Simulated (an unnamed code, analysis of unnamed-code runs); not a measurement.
**SiC (F-43m): C_i (4-fold void), q = −3**

Wanted: the geometry of C_i (4-fold void) at charge −3 in SiC (F-43m), and the states that it brings. We take a cell of 54 host atoms with 1 C put in.

Method: plane-wave PAW DFT, PBE; relaxation and single points of a defect supercell at fixed charge in a uniform background, in the unnamed code.

This is a report of a sequence of runs, with most program output left out.

## 1. The starting structure

The cell holds 55 atoms: 27 Si and 28 C. Its edges and angles: a = 9.290 Å, b = 9.290 Å, c = 9.290 Å, α = 60.0°, β = 60.0°, γ = 60.0°. It derives from SiC (space group F-43m). Nearest the centre at fractional (0.250, 0.917, 0.250): C55 at 0.00 Å, Si21 at 1.90 Å, Si19 at 1.90 Å, Si3 at 1.90 Å, Si33 at 1.90 Å, C20 at 2.19 Å, C4 at 2.19 Å, C2 at 2.19 Å. The cell carries charge −3.

The host's dielectric constants go in as inputs: 7.06 for the electrons alone, 10.43 with the ions, computed on the host (DFPT, PBEsol, on the r2SCAN cell), and a cell off the functional's own equilibrium shifts the ionic part.

The cell's shortest repeat is 9.3 Å.

Spin is on, and the cell's moment is fixed at 1 μB.

## 2. Geometry, PBE

Random displacements of about 0.05 Å break the site symmetry at the start, so that the relaxation can reach a distorted minimum if there is one. Forces are taken at the zone centre alone. The cell holds 3 electrons more than the neutral one, with a uniform background that keeps it neutral on the whole. The electron count is odd, so at least one spin is unpaired; this run locks the moment at 1 μB.

Input file qm3_M1.relax_smeared/input.yaml:

```yaml
crystal:
  lattice:
    - [0.0, 6.56908479, 6.56908479]
    - [6.56908479, 0.0, 6.56908479]
    - [6.56908479, 6.56908479, 0.0]
  atoms:
    - { symbol: Si, position: [0.0, 0.0, 0.0] }
    - { symbol: C, position: [0.08333333, 0.08333333, 0.08333333] }
    - { symbol: Si, position: [0.0, 0.0, 0.33333333] }
    - { symbol: C, position: [0.08333333, 0.08333333, 0.41666667] }
    - { symbol: Si, position: [0.0, 0.0, 0.66666667] }
    - { symbol: C, position: [0.08333333, 0.08333333, 0.75] }
    - { symbol: Si, position: [0.0, 0.33333333, 0.0] }
    - { symbol: C, position: [0.08333333, 0.41666667, 0.08333333] }
    - { symbol: Si, position: [0.0, 0.33333333, 0.33333333] }
    - { symbol: C, position: [0.08333333, 0.41666667, 0.41666667] }
    - { symbol: Si, position: [0.0, 0.33333333, 0.66666667] }
    - { symbol: C, position: [0.08333333, 0.41666667, 0.75] }
    - { symbol: Si, position: [0.0, 0.66666667, 0.0] }
    - { symbol: C, position: [0.08333333, 0.75, 0.08333333] }
    - { symbol: Si, position: [0.0, 0.66666667, 0.33333333] }
    - { symbol: C, position: [0.08333333, 0.75, 0.41666667] }
    - { symbol: Si, position: [0.0, 0.66666667, 0.66666667] }
    - { symbol: C, position: [0.08333333, 0.75, 0.75] }
    - { symbol: Si, position: [0.33333333, 0.0, 0.0] }
    - { symbol: C, position: [0.41666667, 0.08333333, 0.08333333] }
    - { symbol: Si, position: [0.33333333, 0.0, 0.33333333] }
    - { symbol: C, position: [0.41666667, 0.08333333, 0.41666667] }
    - { symbol: Si, position: [0.33333333, 0.0, 0.66666667] }
    - { symbol: C, position: [0.41666667, 0.08333333, 0.75] }
    - { symbol: Si, position: [0.33333333, 0.33333333, 0.0] }
    - { symbol: C, position: [0.41666667, 0.41666667, 0.08333333] }
    - { symbol: Si, position: [0.33333333, 0.33333333, 0.33333333] }
    - { symbol: C, position: [0.41666667, 0.41666667, 0.41666667] }
    - { symbol: Si, position: [0.33333333, 0.33333333, 0.66666667] }
    - { symbol: C, position: [0.41666667, 0.41666667, 0.75] }
    - { symbol: Si, position: [0.33333333, 0.66666667, 0.0] }
    - { symbol: C, position: [0.41666667, 0.75, 0.08333333] }
    - { symbol: Si, position: [0.33333333, 0.66666667, 0.33333333] }
    - { symbol: C, position: [0.41666667, 0.75, 0.41666667] }
    - { symbol: Si, position: [0.33333333, 0.66666667, 0.66666667] }
    - { symbol: C, position: [0.41666667, 0.75, 0.75] }
    - { symbol: Si, position: [0.66666667, 0.0, 0.0] }
    - { symbol: C, position: [0.75, 0.08333333, 0.08333333] }
    - { symbol: Si, position: [0.66666667, 0.0, 0.33333333] }
    - { symbol: C, position: [0.75, 0.08333333, 0.41666667] }
    - { symbol: Si, position: [0.66666667, 0.0, 0.66666667] }
    - { symbol: C, position: [0.75, 0.08333333, 0.75] }
    - { symbol: Si, position: [0.66666667, 0.33333333, 0.0] }
    - { symbol: C, position: [0.75, 0.41666667, 0.08333333] }
    - { symbol: Si, position: [0.66666667, 0.33333333, 0.33333333] }
    - { symbol: C, position: [0.75, 0.41666667, 0.41666667] }
    - { symbol: Si, position: [0.66666667, 0.33333333, 0.66666667] }
    - { symbol: C, position: [0.75, 0.41666667, 0.75] }
    - { symbol: Si, position: [0.66666667, 0.66666667, 0.0] }
    - { symbol: C, position: [0.75, 0.75, 0.08333333] }
    - { symbol: Si, position: [0.66666667, 0.66666667, 0.33333333] }
    - { symbol: C, position: [0.75, 0.75, 0.41666667] }
    - { symbol: Si, position: [0.66666667, 0.66666667, 0.66666667] }
    - { symbol: C, position: [0.75, 0.75, 0.75] }
    - { symbol: C, position: [0.25, 0.916667, 0.25] }
  host:
    repeats: [3, 3, 3]
    atoms:
      - { symbol: Si, position: [0.0, 0.0, 0.0] }
      - { symbol: C, position: [0.25, 0.25, 0.25] }
total_charge: -3
basis:
  ecutwfc: 420
  xc_grid: 2
hamiltonian:
  xc: pbe
  pseudopotentials: { kind: paw, paw: { folder: soft_1 } }
kpoints:
  mp_grid: { grid: [1, 1, 1] }
magnetization:
  spin_polarized: true
  initial_magnetization: 1
  spin_locking: { lock_magnetization: hard }
scf:
  occupations: { method: fermi_dirac, width: 0.01 }
  max_iter: 100
output:
  forces: true
  charged_corrections:
    epsilon: 7.06
    static_epsilon: 10.43
    defect_position: [0.25, 0.916667, 0.25]
relax:
  f_tol: 0.01
  max_steps: 80
  random_displacement: { amplitude: 0.05, seed: 3594 }
checkpoint:
  write: "../qm3_M1.relax_smeared.run"
  compress: false
  write_wavefunctions: true
  write_every: 100000
```

Started as:

```
dft run input.yaml --threads 4 --pin off --max-ram 7536MiB --backend cpu --events-out ev --progress --plain --runs-dir out
```

Run time: 2 min. Hardware: 4 threads of Arm Neoverse V1, shared host; peak memory 0.89 GiB; 7.5 min of CPU time.

Step by step (22 of 23):

| step | energy less that of the first step (eV) | largest force component (eV/Å) |
| --- | --- | --- |
| 1 | 0.0000 | 3.2837 |
| 2 | -2.2240 | 2.3268 |
| 3 | -3.2551 | 1.3302 |
| 4 | -3.4718 | 0.4289 |
| 5 | -3.5011 | 0.1327 |
| 6 | -3.5045 | 0.1181 |
| 7 | -3.5136 | 0.2311 |
| 8 | -3.5821 | 1.2538 |
| 9 | -3.8204 | 0.9643 |
| 10 | -3.8484 | 2.2089 |
| 11 | -3.9966 | 0.5025 |
| 13 | -4.0423 | 0.1163 |
| 14 | -4.0495 | 0.2230 |
| 15 | -4.0704 | 0.4285 |
| 16 | -4.1876 | 0.6192 |
| 17 | -4.3882 | 0.4998 |
| 18 | -4.4436 | 0.2288 |
| 19 | -4.4476 | 0.0960 |
| 20 | -4.4493 | 0.0339 |
| 21 | -4.4494 | 0.0226 |
| 22 | -4.4495 | 0.0112 |
| 23 | -4.4495 | 0.0023 |

The atoms that moved most (Å, from the sites as typed, ahead of the random displacement, the mean shift of all atoms taken out):

| atom | dx | dy | dz | length |
| --- | --- | --- | --- | --- |
| C55 | -0.147 | 0.731 | -0.153 | 0.761 |
| Si33 | -0.304 | -0.369 | -0.304 | 0.567 |
| C16 | -0.014 | -0.091 | -0.258 | 0.274 |
| C32 | -0.257 | -0.091 | -0.013 | 0.272 |
| Si3 | -0.087 | 0.248 | 0.064 | 0.271 |
| Si19 | 0.063 | 0.245 | -0.086 | 0.267 |
| C34 | 0.174 | -0.032 | 0.173 | 0.248 |
| Si21 | 0.110 | -0.037 | 0.110 | 0.159 |

The largest force component ends at 0.0023 eV/Å, within the tolerance of 0.01 eV/Å. The energy fell by 4.45 eV, counted from the randomly displaced start.

Neighbours of C55 at the end:

| atom | distance (Å) |
| --- | --- |
| C34 | 1.499 |
| Si33 | 1.766 |
| Si21 | 1.944 |
| Si3 | 2.143 |
| Si19 | 2.152 |
| C16 | 2.441 |
| C32 | 2.446 |
| C4 | 2.583 |
| C20 | 2.587 |

Among the bonds that opened: C34–Si33 1.90 to 2.65 Å.

Among the atoms that came to bonding distance: C34–C55 1.50 Å (from 2.19).

## 3. Levels and charges at this geometry

The relaxed structure is kept and the sampling changed to a 2×2×2 shifted mesh. This run also reports how far each state near the gap is spread, and the spin density at the nuclei.

The sampling is now a 2×2×2 shifted mesh.

Input file qm3_M1.point/input.yaml:

```yaml
crystal:
  checkpoint: "../qm3_M1.relax_smeared.run"
  host: checkpoint
total_charge: -3
basis:
  ecutwfc: 420
  xc_grid: 2
hamiltonian:
  xc: pbe
  pseudopotentials: { kind: paw, paw: { folder: soft_1 } }
kpoints:
  mp_grid: { grid: [2, 2, 2], shift: [0.5, 0.5, 0.5] }
magnetization:
  spin_polarized: true
  initial_magnetization: 1
  spin_locking: { lock_magnetization: hard }
scf:
  occupations: { method: fermi_dirac, width: 0.01 }
  max_iter: 100
output:
  forces: true
  eigenvalues: true
  charged_corrections:
    epsilon: 7.06
    static_epsilon: 10.43
    defect_position: [0.25, 0.916667, 0.25]
  eigenstates: { localisation: true }
  populations: true
  efg: {}
  band_densities: [{ bands: [v1, v1] }, { bands: [c1, c1] }]
  write_density: true
  write_potential: true
  volumetric_format: npy
checkpoint:
  read: "../qm3_M1.relax_smeared.run"
  write: "../qm3_M1.point.run"
  compress: false
  write_wavefunctions: false
  write_every: 100000
```

The job ended after 88 s (4 threads; peak memory 2.2 GiB; 5.5 min of CPU time).

Under PBE at a 2×2×2 shifted mesh the largest force component on this structure is 0.92 eV/Å, so it isn't at rest in these settings.

States next to the filling edge at the first k-point, on the run's own zero (eigenstates.tsv). The participation number counts the atoms that a state is spread over, of 55; bands count from 0.

| spin | band | energy (eV) | occupation | participation | largest share on | share |
| --- | --- | --- | --- | --- | --- | --- |
| down | 105 | 8.841 | 1.00 | 36.2 | C22 | 0.05 |
| down | 106 | 8.902 | 1.00 | 32.8 | C40 | 0.06 |
| down | 107 | 9.270 | 1.00 | 36.5 | C40 | 0.05 |
| down | 108 | 9.447 | 1.00 | 19.5 | C40 | 0.13 |
| down | 109 | 10.172 | 1.00 | 11.4 | C55 | 0.20 |
| down | 110 | 11.389 | 1.00 | 8.8 | C55 | 0.31 |
| down | 111 | 11.538 | 0.00 | 28.7 | Si33 | 0.12 |
| down | 112 | 11.989 | 0.00 | 46.1 | C55 | 0.05 |
| down | 113 | 12.022 | 0.00 | 47.3 | Si29 | 0.03 |
| down | 114 | 12.293 | 0.00 | 48.1 | Si1 | 0.04 |
| down | 115 | 12.666 | 0.00 | 46.8 | Si11 | 0.03 |
| up | 106 | 8.890 | 1.00 | 32.8 | C40 | 0.06 |
| up | 107 | 9.257 | 1.00 | 36.8 | C40 | 0.05 |
| up | 108 | 9.433 | 1.00 | 19.4 | C40 | 0.13 |
| up | 109 | 10.082 | 1.00 | 11.6 | C55 | 0.19 |
| up | 110 | 11.040 | 1.00 | 7.2 | C55 | 0.35 |
| up | 111 | 11.402 | 1.00 | 25.4 | Si33 | 0.13 |
| up | 112 | 11.923 | 0.00 | 48.8 | Si13 | 0.04 |
| up | 113 | 11.983 | 0.00 | 47.3 | Si29 | 0.03 |
| up | 114 | 12.235 | 0.00 | 48.1 | Si1 | 0.04 |
| up | 115 | 12.608 | 0.00 | 47.3 | Si11 | 0.03 |
| up | 116 | 12.664 | 0.00 | 43.5 | Si35 | 0.04 |

Under PBE at the first k-point of a 2×2×2 shifted mesh, the highest filled state is spin up, spread over 25 of 55 atoms, and the lowest empty one, 0.14 eV above it, is spin down, spread over 29 of 55 atoms.

Löwdin populations of the atoms near the centre, and their excess over far atoms of the same element, which can also hold differences between inequivalent host sites (the log counts sites from 0):

| atom | distance from the centre (Å) | electrons | excess |
| --- | --- | --- | --- |
| C55 | 0.76 | 4.738 | -0.217 |
| Si3 | 1.67 | 3.029 | -0.027 |
| Si19 | 1.67 | 3.029 | -0.027 |
| Si21 | 2.01 | 2.945 | -0.111 |
| C2 | 2.10 | 4.949 | -0.005 |
| Si33 | 2.11 | 3.080 | 0.024 |
| C34 | 2.17 | 4.724 | -0.231 |
| C4 | 2.32 | 4.955 | 0.000 |

The largest moments in the atoms' spheres: C55 0.12, C32 0.04, C16 0.04, C20 0.01, C4 0.01, Si33 0.01 μB.

Isotropic hyperfine couplings from the contact spin densities (Fermi contact term with core polarisation, no dipolar part), the largest:

| atom | isotope | distance from the centre (Å) | contact spin density (e/Å³) | A (MHz) |
| --- | --- | --- | --- | --- |
| Si33 | 29Si | 2.11 | 0.406 | -53.4 |
| C55 | 13C | 0.76 | 0.304 | 50.6 |
| C16 | 13C | 2.45 | 0.250 | 41.7 |
| C32 | 13C | 2.45 | 0.248 | 41.3 |
| Si35 | 29Si | 3.55 | 0.230 | -30.3 |
| Si51 | 29Si | 3.55 | 0.223 | -29.4 |
| Si31 | 29Si | 3.73 | 0.166 | -21.8 |
| Si15 | 29Si | 3.73 | 0.165 | -21.7 |
| C36 | 13C | 4.84 | 0.101 | 16.8 |
| C52 | 13C | 4.84 | 0.100 | 16.7 |

Spin density in the bc plane at fractional x = 0.250, through the centre, with atoms of Si and C within 0.45 Å of it.

Values in e/Å³, 13 rows by 16 columns, each cell a mean:
```
0.00 0.00 0.00 0.00 0.00 0.00 0.00 0.00 0.00 0.00 0.00 0.00 0.00 0.00 0.00 0.00
0.00 0.00 0.00 0.00 0.00 0.00 0.00 0.00 0.00 0.00 0.00 0.00 0.00 0.00 0.00 0.00
0.00 0.00 0.00 0.00 0.00 0.00 0.00 0.00 0.00 0.00 0.00 0.00 0.00 0.00 0.00 0.00
0.00 0.00 0.00 0.00 0.00 0.00 0.00 0.00 0.00 0.00 0.00 0.00 0.00 0.00 0.00 0.00
0.00 0.00 0.00 0.00 0.00 0.00 0.00 0.00 0.00 0.00 0.00 0.00 0.00 0.00 0.00 0.00
0.00 0.00 0.00 0.00 0.00 0.00 0.00 0.00 0.00 0.00 0.00 0.00 0.00 0.00 0.00 0.00
0.00 0.00 0.00 0.00 0.00 0.00 0.00 0.00 0.00 0.00 0.00 0.00 0.01 0.00 0.00 0.00
0.00 0.00 0.00 0.00 0.00 0.00 0.00 0.00 0.00 0.00 0.00 0.01 0.04 0.08 0.02 0.00
0.00 0.00 0.00 0.00 0.00 0.00 0.00 0.01 0.02 0.02 0.01 0.00 0.03 0.16 0.09 0.01
0.00 0.00 0.00 0.00 0.00 0.00 0.00 0.01 0.02 0.03 0.03 0.01 0.00 0.01 0.01 0.00
0.00 0.00 0.00 0.00 0.00 0.00 0.00 0.00 0.01 0.01 0.02 0.01 0.00 0.00 0.00 0.00
0.00 0.00 0.00 0.00 0.00 0.00 0.00 0.00 0.00 0.00 0.00 0.00 0.00 0.00 0.00 0.00
0.00 0.00 0.00 0.00 0.00 0.00 0.00 0.00 0.00 0.00 0.00 0.00 0.00 0.00 0.00 0.00
```
Columns run along b (9.3 Å), rows up along c (9.3 Å). Atoms in or near the plane, at fractional coordinates: Si at (0.65, 0.31), C at (0.84, 0.31).

Electrostatic potential energy in the bc plane at fractional x = 0.250, through the centre, with atoms of Si and C within 0.45 Å of it. With pseudopotentials it is smooth inside the atoms' cores, unlike the true potential.

Ten even steps from '0' (-22 eV) to '9' (12 eV), each cell a mean:
```
87789999742479998523689999
99999999987789999876789999
99999999999999999999999999
99999999999999999999999999
89999998789999988889999987
46899986447999986457999975
01589986203799985103799974
10379997301589996200589986
63478998743589998621479998
87789999987789999876789999
99999999999999999999899999
99999999999999999999999999
88999998789999989999999988
45799987446899866789989986
00479996201688730158745885
20158997400378730005610376
63258999742378861002740168
87778999986678985202786579
99999999999999998766799899
99999999999999999988999988
68999998889999988889999876
25899987557999986568999862
02689986203799974115899973
43689997400489985102799987
```
Columns run along b (9.3 Å; values clipped at the 3rd and 97th percentile), rows up along c (9.3 Å). Atoms in or near the plane, at fractional coordinates: Si at (0.65, 0.31), C at (0.84, 0.31).

[end of part 1 of 2]

[Logs are printed without paths, hosts, clocks, repeated set-up lines and the standing remarks that a program may print on its own settings, such as how far it seeks lower states.]

[Hosts, paths, dates, database ids (printed as entryN), source tags and the programs' standing remarks are cut or masked in the printed files.]

[A defect's name tells the site on which it was built; relaxed atoms can leave that site.]

[For some hosts the program warned that the k-mesh of the response run may be too coarse for force constants and the static dielectric constant; such warnings are not shown here.]
